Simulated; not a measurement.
# H_i (bond centre, by O) (0) in a 54-atom cell of SrO (Fm-3m)

Wanted: the geometry of H_i (bond centre, by O) at charge 0 in SrO (Fm-3m), and the states that it brings. We take a cell of 54 host atoms with 1 H put in.

Main program and level: unnamed code; plane-wave PAW DFT, r2SCAN; relaxation and single points of a defect supercell.

## Step 1: Starting point

The cell holds 55 atoms: 27 Sr, 27 O and 1 H. Its edges and angles: a = 10.947 Å, b = 10.947 Å, c = 10.947 Å, α = 60.0°, β = 60.0°, γ = 60.0°. It derives from SrO (space group Fm-3m). Nearest the centre at fractional (0.583, 0.583, 0.417): H55 at 0.00 Å, Sr27 at 1.29 Å, O52 at 1.29 Å, O34 at 2.88 Å, O36 at 2.88 Å, O46 at 2.88 Å, O48 at 2.88 Å, Sr31 at 2.88 Å.

Coordinates:

```xyz
55
Lattice="0.0000 7.7404 7.7404 7.7404 0.0000 7.7404 7.7404 7.7404 0.0000" Properties=species:S:1:pos:R:3 pbc="T T T"
Sr    2.5801    2.5801    2.5801
O     0.0000    0.0000    0.0000
Sr    5.1603    5.1603    2.5801
O     2.5801    2.5801    0.0000
Sr    7.7404    7.7404    2.5801
O     5.1603    5.1603    0.0000
Sr    5.1603    2.5801    5.1603
O     2.5801    0.0000    2.5801
Sr    7.7404    5.1603    5.1603
O     5.1603    2.5801    2.5801
Sr   10.3205    7.7404    5.1603
O     7.7404    5.1603    2.5801
Sr    7.7404    2.5801    7.7404
O     5.1603    0.0000    5.1603
Sr   10.3205    5.1603    7.7404
O     7.7404    2.5801    5.1603
Sr   12.9007    7.7404    7.7404
O    10.3205    5.1603    5.1603
Sr    2.5801    5.1603    5.1603
O     0.0000    2.5801    2.5801
Sr    5.1603    7.7404    5.1603
O     2.5801    5.1603    2.5801
Sr    7.7404   10.3205    5.1603
O     5.1603    7.7404    2.5801
Sr    5.1603    5.1603    7.7404
O     2.5801    2.5801    5.1603
Sr    7.7404    7.7404    7.7404
O     5.1603    5.1603    5.1603
Sr   10.3205   10.3205    7.7404
O     7.7404    7.7404    5.1603
Sr    7.7404    5.1603   10.3205
O     5.1603    2.5801    7.7404
Sr   10.3205    7.7404   10.3205
O     7.7404    5.1603    7.7404
Sr   12.9007   10.3205   10.3205
O    10.3205    7.7404    7.7404
Sr    2.5801    7.7404    7.7404
O     0.0000    5.1603    5.1603
Sr    5.1603   10.3205    7.7404
O     2.5801    7.7404    5.1603
Sr    7.7404   12.9007    7.7404
O     5.1603   10.3205    5.1603
Sr    5.1603    7.7404   10.3205
O     2.5801    5.1603    7.7404
Sr    7.7404   10.3205   10.3205
O     5.1603    7.7404    7.7404
Sr   10.3205   12.9007   10.3205
O     7.7404   10.3205    7.7404
Sr    7.7404    7.7404   12.9007
O     5.1603    5.1603   10.3205
Sr   10.3205   10.3205   12.9007
O     7.7404    7.7404   10.3205
Sr   12.9007   12.9007   12.9007
O    10.3205   10.3205   10.3205
H     7.7404    7.7404    9.0305
```

The host's dielectric constants go in as inputs: 3.86 for the electrons alone, 21.43 with the ions, computed on the host (DFPT, PBEsol, on the r2SCAN cell), and a cell off the functional's own equilibrium shifts the ionic part.

The cell's shortest repeat is 10.9 Å.

Spin is on, and the cell's moment is fixed at 1 μB.

## Step 2: Relaxation, r2SCAN

Each atom starts 0.05 Å or so off its site in a random direction: a symmetric start keeps its symmetry, and would miss off-centre moves and Jahn–Teller distortions. Forces are taken at one point at (¼, ¼, ¼). The electron count is odd, so at least one spin is unpaired; this run locks the moment at 1 μB.

q0_M1.relax/input.yaml

```yaml
crystal:
  lattice:
    - [0.0, 2.58013597, 2.58013597]
    - [2.58013597, 0.0, 2.58013597]
    - [2.58013597, 2.58013597, 0.0]
  atoms:
    - { symbol: Sr, position: [0.5, 0.5, 0.5] }
    - { symbol: O, position: [0.0, 0.0, 0.0] }
  supercell: [3, 3, 3]
  defects:
    - { interstitial: { symbol: H, position: [0.583333, 0.583333, 0.416667] } }
basis:
  ecutwfc: 500
  xc_grid: 2
hamiltonian:
  xc: r2scan
  pseudopotentials: { kind: paw, paw: { folder: soft_1 } }
kpoints:
  mp_grid: { grid: [1, 1, 1], shift: [0.25, 0.25, 0.25] }
magnetization:
  spin_polarized: true
  initial_magnetization: 1
  spin_locking: { lock_magnetization: hard }
scf:
  occupations: { method: fixed }
  max_iter: 60
output:
  forces: true
  charged_corrections: { epsilon: 3.86, static_epsilon: 21.43 }
relax:
  f_tol: 0.02
  max_steps: 80
  random_displacement: { amplitude: 0.05, seed: 1767 }
checkpoint:
  write: "../q0_M1.relax.run"
  compress: false
  write_wavefunctions: true
  write_every: 100000
```

The run is started by

```console
dft run input.yaml --threads 4 --pin off --max-ram 15073MiB --backend cpu --events-out ev --progress --plain --runs-dir out
```

Numbers of over 12 decimals in the logs are rounded to 6 here.

Output:

```text
[... repeated set-up lines and file paths are left out, and long positions are rounded to six places ...]
Warning: This run holds its total moment fixed (magnetization.spin_locking.lock_magnetization: hard) and mixes its density by anderson or broyden (scf.mixing.algorithm, typed or taken by auto). [...]
Engine: dft, aarch64-unknown-linux-gnu
Pseudopotentials: kind: paw
Pseudopotential: Sr, paw, valence charge 10, recommended cutoff 500 eV (meta_gga), soft_1/Sr.paw
Pseudopotential: O, paw, valence charge 6, recommended cutoff 500 eV (meta_gga), soft_1/O.paw
Pseudopotential: H, paw, valence charge 1, recommended cutoff 500 eV (meta_gga), soft_1/H.paw
Functional definition: r2SCAN
  parameter k0 = 0.174
  parameter k1 = 0.065
  parameter a1 = 4.9479
  exchange = r2scan_x(k0 = k0, k1 = k1, a1 = a1)
  correlation = r2scan_c
Crystal: 55 atoms, lattice volume = 927.516 Å³
Basis set: ecut = 500 eV, 23505 PW (Γ), exchange–correlation on 160×160×160 points (8 copies of the dense FFT grid, shifted against one another)
Bands: 272, of which v1, the nominal top of the filled ones, is band 217 counted from 1 (216 counted from 0)
Symmetry: 1 space group operations
k-points: 1
Non-local potential: Sr, projectors of the file, l = 0: 3, l = 1: 2, l = 2: 2
Non-local potential: O, projectors of the file, l = 0: 2, l = 1: 2, l = 2: 1
Non-local potential: H, projectors of the file, l = 0: 2, l = 1: 1
PAW form: soft (Blöchl's): semilocal exchange-correlation on the pseudo side does not see the compensation charge
PAW frozen core: Sr, regenerated for the run's functional (the file was generated under x = pbe(κ = 0.804, μ = 0.219515), c = pbe(β = 0.066725))
PAW frozen core: O, regenerated for the run's functional (the file was generated under x = pbe(κ = 0.804, μ = 0.219515), c = pbe(β = 0.066725))
PAW one-centre angular grid: Sr, 302 points (default); XC on 160 Gauss nodes
PAW one-centre angular grid: O, 302 points (default); XC on 160 Gauss nodes
PAW one-centre angular grid: H, 302 points (default); XC on 160 Gauss nodes
Initial density: superposition of atomic densities (chi_scale 0.1, normalization cell, long waves kept (reshape's long-wave potential 0.04 eV rms))
Starting moments: Σ|m| = 1 μB on 55 of 55 sites
Initial wavefunctions: pseudopotential atomic-orbital guess
Functional: x = r2scan, c = r2scan; τ floored in thin density (d = 2e-4 eV/Å³)
SCF iter   1: F=—  HF=-111438.682270 eV  |F-HF|=—  |Δ(HF+E_count)|=         —  Δρ=3.90e-2 (↑3.90e-2 ↓3.84e-2)  dr2=4.50e1  dr2_τ=5.08e-1  dr2_m=1.01e-2  M=1.000 μB ∫|m|=1.011 μB  β_m=1.20  ethr=3.10e-3  ⟨swp⟩=17.0  Hψ=4046  notcnv=0  defer=106
preconditioner: auto → Resta (q_TF=auto, 2.403 Å⁻¹)  ε∞=3.2  [insulator: Δε(μ)=0.052 eV  Ē_g=16.064 eV  n_scr=228 (ndim 8)  ℏωp=23.7 eV  f_vac=0.000  ε∞_Penn≈3.2]
spin=Collinear: Resta preconditioning applied to the charge; magnetization (m = ρ↑ − ρ↓) channel mixes plain (no charge-response kernel on spin).
SCF iter   2: F=—  HF=-111435.570522 eV  |F-HF|=—  |Δ(HF+E_count)|=    3.11e0  Δρ=1.64e-2 (↑1.64e-2 ↓1.60e-2)  dr2=9.91e0  dr2_τ=1.84e-1  dr2_m=1.84e-3  M=1.000 μB ∫|m|=1.225 μB  β_m=1.20  ethr=3.10e-3  ⟨swp⟩=5.0  Hψ=1087  notcnv=0  defer=104  κ⁻¹=1.0e0(r=1)
SCF iter   3: F=—  HF=-111436.061338 eV  |F-HF|=—  |Δ(HF+E_count)|=   4.91e-1  Δρ=1.48e-2 (↑1.48e-2 ↓1.02e-2)  dr2=5.77e0  dr2_τ=6.88e-2  dr2_m=2.42e-1  M=1.000 μB ∫|m|=1.137 μB  β_m=1.20  ethr=2.29e-3  ⟨swp⟩=5.0  Hψ=772  notcnv=0  defer=103  κ⁻¹=1.1e-1(r=2)
SCF iter   4: F=—  HF=-111436.825151 eV  |F-HF|=—  |Δ(HF+E_count)|=   7.64e-1  Δρ=9.71e-3 (↑9.71e-3 ↓8.57e-3)  dr2=3.60e0  dr2_τ=2.45e-2  dr2_m=1.37e-2  M=1.000 μB ∫|m|=1.106 μB  β_m=1.20  ethr=1.33e-3  ⟨swp⟩=4.0  Hψ=907  notcnv=0  defer=105  κ⁻¹=1.9e-2(r=3)
SCF iter   5: F=—  HF=-111437.289766 eV  |F-HF|=—  |Δ(HF+E_count)|=   4.65e-1  Δρ=1.45e-2 (↑1.45e-2 ↓4.42e-3)  dr2=3.05e0  dr2_τ=8.72e-2  dr2_m=5.17e-1  M=1.000 μB ∫|m|=1.248 μB  β_m=1.20  ethr=8.32e-4  ⟨swp⟩=5.5  Hψ=1132  notcnv=0  defer=106  κ⁻¹=5.9e-3(r=4)
SCF iter   6: F=—  HF=-111437.465826 eV  |F-HF|=—  |Δ(HF+E_count)|=   1.76e-1  Δρ=8.08e-3 (↑8.08e-3 ↓2.16e-3)  dr2=9.98e-1  dr2_τ=2.06e-2  dr2_m=1.41e-1  M=1.000 μB ∫|m|=1.119 μB  β_m=1.20  ethr=7.04e-4  ⟨swp⟩=4.0  Hψ=1304  notcnv=0  defer=104  κ⁻¹=3.3e-3(r=5)
SCF iter   7: F=—  HF=-111437.506965 eV  |F-HF|=—  |Δ(HF+E_count)|=   4.11e-2  Δρ=3.77e-3 (↑3.77e-3 ↓1.41e-3)  dr2=2.56e-1  dr2_τ=4.55e-3  dr2_m=2.87e-2  M=1.000 μB ∫|m|=1.107 μB  β_m=1.20  ethr=2.31e-4  ⟨swp⟩=6.5  Hψ=1053  notcnv=0  defer=107  κ⁻¹=9.3e-4(r=6)
SCF iter   8: F=—  HF=-111437.511313 eV  |F-HF|=—  |Δ(HF+E_count)|=   4.35e-3  Δρ=1.20e-3 (↑1.20e-3 ↓9.65e-4)  dr2=3.65e-2  dr2_τ=4.53e-4  dr2_m=7.08e-4  M=1.000 μB ∫|m|=1.113 μB  β_m=1.20  ethr=5.91e-5  ⟨swp⟩=5.0  Hψ=1081  notcnv=0  defer=107  κ⁻¹=3.0e-4(r=7)
SCF iter   9: F=—  HF=-111437.524133 eV  |F-HF|=—  |Δ(HF+E_count)|=   1.28e-2  Δρ=2.56e-3 (↑2.56e-3 ↓5.69e-4)  dr2=1.02e-1  dr2_τ=1.87e-3  dr2_m=1.28e-2  M=1.000 μB ∫|m|=1.127 μB  β_m=1.20  ethr=8.44e-6  ⟨swp⟩=7.0  Hψ=1066  notcnv=0  defer=107  κ⁻¹=1.1e-4(r=8)
SCF iter  10: F=—  HF=-111437.521380 eV  |F-HF|=—  |Δ(HF+E_count)|=   2.75e-3  Δρ=3.55e-4 (↑3.55e-4 ↓2.58e-4)  dr2=3.19e-3  dr2_τ=3.20e-5  dr2_m=1.14e-4  M=1.000 μB ∫|m|=1.115 μB  β_m=1.20  ethr=8.44e-6  ⟨swp⟩=6.5  Hψ=981  notcnv=0  defer=107  κ⁻¹=1.5e-4(r=8)
SCF iter  11: F=—  HF=-111437.524164 eV  |F-HF|=—  |Δ(HF+E_count)|=   2.78e-3  Δρ=7.85e-4 (↑7.85e-4 ↓8.92e-5)  dr2=1.01e-2  dr2_τ=1.83e-4  dr2_m=1.25e-3  M=1.000 μB ∫|m|=1.113 μB  β_m=1.20  ethr=7.38e-7  ⟨swp⟩=4.0  Hψ=1170  notcnv=0  defer=107  κ⁻¹=2.3e-5(r=8)
SCF iter  12: F=—  HF=-111437.523726 eV  |F-HF|=—  |Δ(HF+E_count)|=   4.38e-4  Δρ=2.29e-4 (↑2.29e-4 ↓5.58e-5)  dr2=9.24e-4  dr2_τ=1.46e-5  dr2_m=9.00e-5  M=1.000 μB ∫|m|=1.114 μB  β_m=1.20  ethr=7.38e-7  ⟨swp⟩=3.5  Hψ=968  notcnv=0  defer=107  κ⁻¹=3.9e-6(r=8)
SCF iter  13: F=—  HF=-111437.523752 eV  |F-HF|=—  |Δ(HF+E_count)|=   2.58e-5  Δρ=8.11e-5 (↑8.11e-5 ↓2.98e-5)  dr2=1.07e-4  dr2_τ=2.19e-6  dr2_m=1.70e-5  M=1.000 μB ∫|m|=1.115 μB  β_m=1.20  ethr=2.13e-7  ⟨swp⟩=3.0  Hψ=780  notcnv=0  defer=107  κ⁻¹=3.0e-6(r=8)
SCF iter  14: F=—  HF=-111437.523776 eV  |F-HF|=—  |Δ(HF+E_count)|=   2.43e-5  Δρ=1.66e-5 (↑1.66e-5 ↓1.34e-5)  dr2=5.63e-6  dr2_τ=9.74e-8  dr2_m=6.06e-7  M=1.000 μB ∫|m|=1.115 μB  β_m=1.20  ethr=2.31e-9  ⟨swp⟩=6.5  Hψ=2386  notcnv=0  κ⁻¹=1.2e-6(r=8)
SCF iter  15: F=—  HF=-111437.523779 eV  |F-HF|=—  |Δ(HF+E_count)|=   2.66e-6  Δρ=1.35e-5 (↑1.35e-5 ↓8.88e-6)  dr2=3.11e-6  dr2_τ=6.39e-8  dr2_m=2.99e-7  M=1.000 μB ∫|m|=1.115 μB  β_m=1.20  ethr=1.30e-9  ⟨swp⟩=7.0  Hψ=2017  notcnv=0  κ⁻¹=1.2e-6(r=8)
[...]
SCF iter   1: F=—  HF=-111444.326524 eV  |F-HF|=—  |Δ(HF+E_count)|=         —  Δρ=2.60e-4 (↑2.60e-4 ↓2.58e-4)  dr2=1.53e-3  dr2_τ=5.61e-3  dr2_m=4.67e-5  M=1.000 μB ∫|m|=1.076 μB  β_m=1.20  ethr=3.09e-6  ⟨swp⟩=6.0  Hψ=1356  notcnv=0  defer=107
SCF iter   2: F=—  HF=-111444.328344 eV  |F-HF|=—  |Δ(HF+E_count)|=   1.82e-3  Δρ=1.60e-4 (↑1.60e-4 ↓1.58e-4)  dr2=7.13e-4  dr2_τ=1.16e-5  dr2_m=1.08e-6  M=1.000 μB ∫|m|=1.076 μB  β_m=1.20  ethr=3.54e-7  ⟨swp⟩=3.0  Hψ=1019  notcnv=0  defer=107  κ⁻¹=1.0e0(r=1)
SCF iter   3: F=—  HF=-111444.328263 eV  |F-HF|=—  |Δ(HF+E_count)|=   8.10e-5  Δρ=8.91e-5 (↑8.62e-5 ↓8.91e-5)  dr2=2.08e-4  dr2_τ=3.47e-6  dr2_m=7.33e-7  M=1.000 μB ∫|m|=1.077 μB  β_m=1.20  ethr=1.65e-7  ⟨swp⟩=2.0  Hψ=747  notcnv=0  defer=106  κ⁻¹=2.9e-2(r=2)
SCF iter   4: F=—  HF=-111444.328283 eV  |F-HF|=—  |Δ(HF+E_count)|=   1.97e-5  Δρ=2.76e-5 (↑2.76e-5 ↓2.72e-5)  dr2=2.45e-5  dr2_τ=3.34e-7  dr2_m=2.81e-7  M=1.000 μB ∫|m|=1.077 μB  β_m=1.20  ethr=4.81e-8  ⟨swp⟩=3.0  Hψ=898  notcnv=0  defer=106  κ⁻¹=1.2e-3(r=3)
SCF iter   5: F=—  HF=-111444.330028 eV  |F-HF|=—  |Δ(HF+E_count)|=   1.75e-3  Δρ=1.56e-5 (↑1.49e-5 ↓1.56e-5)  dr2=8.32e-6  dr2_τ=1.04e-7  dr2_m=5.89e-8  M=1.000 μB ∫|m|=1.077 μB  β_m=1.20  ethr=5.65e-9  ⟨swp⟩=3.0  Hψ=896  notcnv=0  defer=101  κ⁻¹=5.3e-4(r=4)
SCF iter   6: F=—  HF=-111444.330030 eV  |F-HF|=—  |Δ(HF+E_count)|=   1.74e-6  Δρ=6.03e-6 (↑6.03e-6 ↓5.99e-6)  dr2=1.29e-6  dr2_τ=1.59e-8  dr2_m=1.68e-8  M=1.000 μB ∫|m|=1.077 μB  β_m=1.20  ethr=1.92e-9  ⟨swp⟩=2.5  Hψ=821  notcnv=0  defer=101  κ⁻¹=8.7e-5(r=5)
SCF iter   7: F=—  HF=-111444.330030 eV  |F-HF|=—  |Δ(HF+E_count)|=   3.25e-7  Δρ=3.47e-6 (↑3.47e-6 ↓3.32e-6)  dr2=2.78e-7  dr2_τ=5.51e-9  dr2_m=3.21e-9  M=1.000 μB ∫|m|=1.077 μB  β_m=1.20  ethr=2.97e-10  ⟨swp⟩=2.5  Hψ=826  notcnv=0  defer=101  κ⁻¹=3.6e-5(r=6)
SCF iter   8: F=—  HF=-111444.330030 eV  |F-HF|=—  |Δ(HF+E_count)|=   6.45e-8  Δρ=1.91e-6 (↑1.91e-6 ↓1.90e-6)  dr2=6.51e-8  dr2_τ=1.69e-9  dr2_m=4.88e-10  M=1.000 μB ∫|m|=1.077 μB  β_m=1.20  ethr=2.31e-11  ⟨swp⟩=5.0  Hψ=1665  notcnv=0  κ⁻¹=4.4e-6(r=7)
SCF iter   9: F=-111444.330030 eV  HF=-111444.330030 eV  |F-HF|=1.30e-9  |Δ(HF+E_count)|=   2.81e-8  Δρ=7.26e-7 (↑7.26e-7 ↓7.18e-7)  dr2=1.00e-8  dr2_τ=2.36e-10  dr2_m=4.05e-10  M=1.000 μB ∫|m|=1.077 μB  ethr=1.50e-11  ⟨swp⟩=4.0  Hψ=1447  notcnv=0
SCF 9 converged in 9 iterations: F = -111444.330030 eV  dr2 = 1.00e-8
relax step   9: F+E_penalty+E_count = -111444.33003041 eV  Δ(F+E_penalty+E_count) = -1.173e-3 eV  max|allowed force component| = 1.530e-2 eV/Å  Δτ_max = 0.0119 Å  (9 SCF iters, accepted)
NSCF: frozen V_eff on 1 k-points
the band table was solved once a step of the walk had ended and its energy, with any forces and stress, was formed, with the checks that follow a solve (2914 applications of the Hamiltonian). They found nothing against the state; [...]
iter 1 solved again at ethr=2.34e-12 eV; its pass at ethr=3.10e-3 eV (dr2=1.01e-8 eV) is discarded
SCF iter   1: F=—  HF=-111444.330030 eV  |F-HF|=—  |Δ(HF+E_count)|=         —  Δρ=7.26e-7 (↑7.26e-7 ↓7.18e-7)  dr2=9.97e-9  dr2_τ=2.36e-10  dr2_m=4.03e-10  M=1.000 μB ∫|m|=1.077 μB  β_m=1.20  ethr=2.34e-12  ⟨swp⟩=2.5  Hψ=1851  notcnv=0
SCF iter   2: F=-111444.330030 eV  HF=-111444.330030 eV  |F-HF|=2.17e-9  |Δ(HF+E_count)|=   2.23e-9  Δρ=5.15e-7 (↑5.10e-7 ↓5.15e-7)  dr2=5.88e-9  dr2_τ=1.07e-10  dr2_m=2.78e-11  M=1.000 μB ∫|m|=1.077 μB  ethr=2.30e-12  ⟨swp⟩=3.0  Hψ=987  notcnv=0
SCF 10 converged in 2 iterations: F = -111444.330030 eV  dr2 = 5.88e-9
NSCF: frozen V_eff on 1 k-points
the band table was solved once a step of the walk had ended and its energy, with any forces and stress, was formed, with the checks that follow a solve (1944 applications of the Hamiltonian). They found nothing against the state; [...]
SCF converged after 2 iterations
Stability not checked: this state was not tested for a lower state beside it, because the mixer in use, unlike msr1, does not test its closes by its own steps (another_mixer; see scf.mixing.algorithm and scf.lower_state_search)
Magnetization: 1.0000 μB (217.0000 up, 216.0000 down)
Absolute magnetization: 1.0744 μB (∫|ρ↑−ρ↓|, with the PAW one-centre terms)
Spin contamination: 0.0024 ħ² per cell (⟨S²⟩ above its minimum at these occupations)
Per-site moments (μB) at R_I (Å): [(0.00259927, 1.043846), (0.00081866, 1.037360), (0.00252469, 1.045063), [... 52 left out ...]
Free energy (F): -111444.330030 eV
Harris-Foulkes:  -111444.330030 eV  (|F-HF|=2.17e-9)
Internal energy: -111444.330030 eV  (E = F + TS)
E sigma→0 (E₀):  -111444.330030 eV
Fermi energy:    10.860900 (↑ 10.860900, ↓ 7.474293) eV
--- Per-component energies (eV) ---
  E_band       = -1918.158015
  E_kinetic    = 10972.945385
  E_local      = -23971.739894  (includes V_loc(G=0)·N_el)
  E_nonlocal   = 7675.581641
  E_hartree    = 6409.448226
  E_xc         = -6439.238049
  E_vxc        = -7462.733886  (∫ρ·V_xc dr)
  E_paw        = -77661.218900  (= ΣΔE_a)
  E_vpaw       = -2378.912810  (= ΣTr[D̂ρ^β])
  E_aug_tail   = 0.007433  (compensation charges beyond the density's cutoff)
  E_vtau       = 427.797617  (kinetic-family band-sum trace: ∫τ·v_τ [+ j·A + Jᵃ·Aᵃ] dr)
  E_ewald      = -28425.310484
  E_core_change = -4.805388  (= ΣΔE_core)
  E_smearing   = -0.000000  (= −TS)
  E_closure    = 0.000000  (closes the sum)
  Σ components = -111444.330030   (vs F -111444.330030, Δ=0.00e0)
--- Forces (eV/Å), atoms counted from 1 ---
  atom   1  Sr    -0.00036854    -0.00026020    -0.00000554
  atom   2  O      0.00056434    -0.00132707     0.00206432
  [... 24 atoms left out ...]
  atom  27  Sr    -0.00029682    -0.00034373     0.00480185
  [... 3 atoms left out ...]
  atom  31  Sr    -0.00189549     0.00399452    -0.00166669
  [... 1 atom left out ...]
  atom  33  Sr    -0.00446471     0.00222388    -0.00088775
  atom  34  O     -0.01190797    -0.00504480    -0.00506167
  [... 1 atom left out ...]
  atom  36  O      0.00359553     0.01150943    -0.00306521
  [... 6 atoms left out ...]
  atom  43  Sr     0.00243822    -0.00017709     0.00036069
  [... 2 atoms left out ...]
  atom  46  O     -0.00123083    -0.00008356    -0.00234727
  [... 1 atom left out ...]
  atom  48  O      0.00117273     0.00203594    -0.00103202
  [... 3 atoms left out ...]
  atom  52  O      0.00350888    -0.00244796    -0.00176196
  [... 2 atoms left out ...]
  atom  55  H      0.00466873    -0.00513256    -0.00235099
  max |Σ_I F_I| component: 2.49e-3 eV/Å
--- Band table (eV) ---
  k-point 0 ↑: bands = ["-25.8766", "-25.8432", "-25.8372", "-25.7885", [... 264 left out ...] "15.5502", "15.5571", "15.8658", "15.9190"]
  k-point 0 ↓: bands = ["-25.8488", "-25.8118", "-25.8041", "-25.7776", [... 264 left out ...] "15.5701", "15.5728", "15.9035", "15.9343"]
--- Relaxed structure (9 steps of the walk, 9 accepted, 0 SCFs on fresh bases) ---
  F+E_penalty+E_count = -111444.33003041 eV   max|allowed force component| = 1.530e-2 eV/Å
  atoms:
    - { symbol: Sr, position: [0.165796, 0.166215, 0.167775] }
    - { symbol: O, position: [-0.001164, -0.000314, 0.000538] }
    [... 24 atoms left out ...]
    - { symbol: Sr, position: [0.494104, 0.489784, 0.508033] }
    [... 3 atoms left out ...]
    - { symbol: Sr, position: [0.494122, 0.839437, 0.158419] }
    [... 1 atom left out ...]
    - { symbol: Sr, position: [0.494085, 0.839637, 0.508165] }
    - { symbol: O, position: [0.330269, 0.661803, 0.330400] }
    [... 1 atom left out ...]
    - { symbol: O, position: [0.329922, 0.661860, 0.677287] }
    [... 6 atoms left out ...]
    - { symbol: Sr, position: [0.837639, 0.494364, 0.162980] }
    [... 2 atoms left out ...]
    - { symbol: O, position: [0.666231, 0.332427, 0.334589] }
    [... 1 atom left out ...]
    - { symbol: O, position: [0.666155, 0.332704, 0.666432] }
    [... 3 atoms left out ...]
    - { symbol: O, position: [0.691233, 0.656785, 0.325383] }
    [... 2 atoms left out ...]
    - { symbol: H, position: [0.572641, 0.696797, 0.365538] }
```

The job ended after 8.3 min (4 threads of Arm Neoverse V1, shared host; peak memory 3.8 GiB; 33 min of CPU time).

Relaxation path:

| step | energy less that of the first step (eV) | largest force component (eV/Å) |
| --- | --- | --- |
| 1 | 0.0000 | 17.1448 |
| 2 | -3.8299 | 7.8245 |
| 3 | -5.4806 | 3.5771 |
| 4 | -6.1799 | 1.8992 |
| 5 | -6.5362 | 0.9959 |
| 6 | -6.7296 | 0.3505 |
| 7 | -6.7437 | 0.4814 |
| 8 | -6.8051 | 0.0420 |
| 9 | -6.8063 | 0.0153 |

The atoms that moved most (Å, from the sites as typed, ahead of the random displacement, the mean shift of all atoms taken out):

| atom | dx | dy | dz | length |
| --- | --- | --- | --- | --- |
| H55 | 0.480 | -0.475 | 0.791 | 1.040 |
| O52 | -0.141 | 0.132 | 0.109 | 0.222 |
| Sr27 | -0.020 | 0.020 | -0.129 | 0.133 |
| Sr33 | 0.109 | 0.021 | -0.002 | 0.111 |
| Sr31 | -0.019 | -0.106 | -0.003 | 0.107 |
| Sr15 | -0.064 | 0.066 | 0.043 | 0.102 |
| O34 | -0.063 | -0.043 | -0.066 | 0.101 |
| O36 | 0.042 | 0.060 | -0.068 | 0.100 |

The largest force component ends at 0.0153 eV/Å, within the tolerance of 0.02 eV/Å. The energy fell by 6.81 eV, counted from the randomly displaced start.

Neighbours of H55 at the end:

| atom | distance (Å) |
| --- | --- |
| O52 | 1.060 |
| Sr33 | 2.319 |
| Sr27 | 2.319 |
| Sr31 | 2.320 |
| O36 | 3.081 |
| O22 | 3.082 |
| O34 | 3.085 |
| Sr45 | 3.202 |
| Sr49 | 3.203 |
| Sr43 | 3.209 |

(Part 1 of 2 ends here.)

[Logs are printed without paths, hosts, clocks, repeated set-up lines and the standing remarks that a program may print on its own settings, such as how far it seeks lower states.]

[Hosts, paths, dates, database ids (printed as entryN), source tags and the programs' standing remarks are cut or masked in the printed files.]

[A defect's name tells the site on which it was built; relaxed atoms can leave that site.]

[For some hosts the program warned that the k-mesh of the response run may be too coarse for force constants and the static dielectric constant; such warnings are not shown here.]
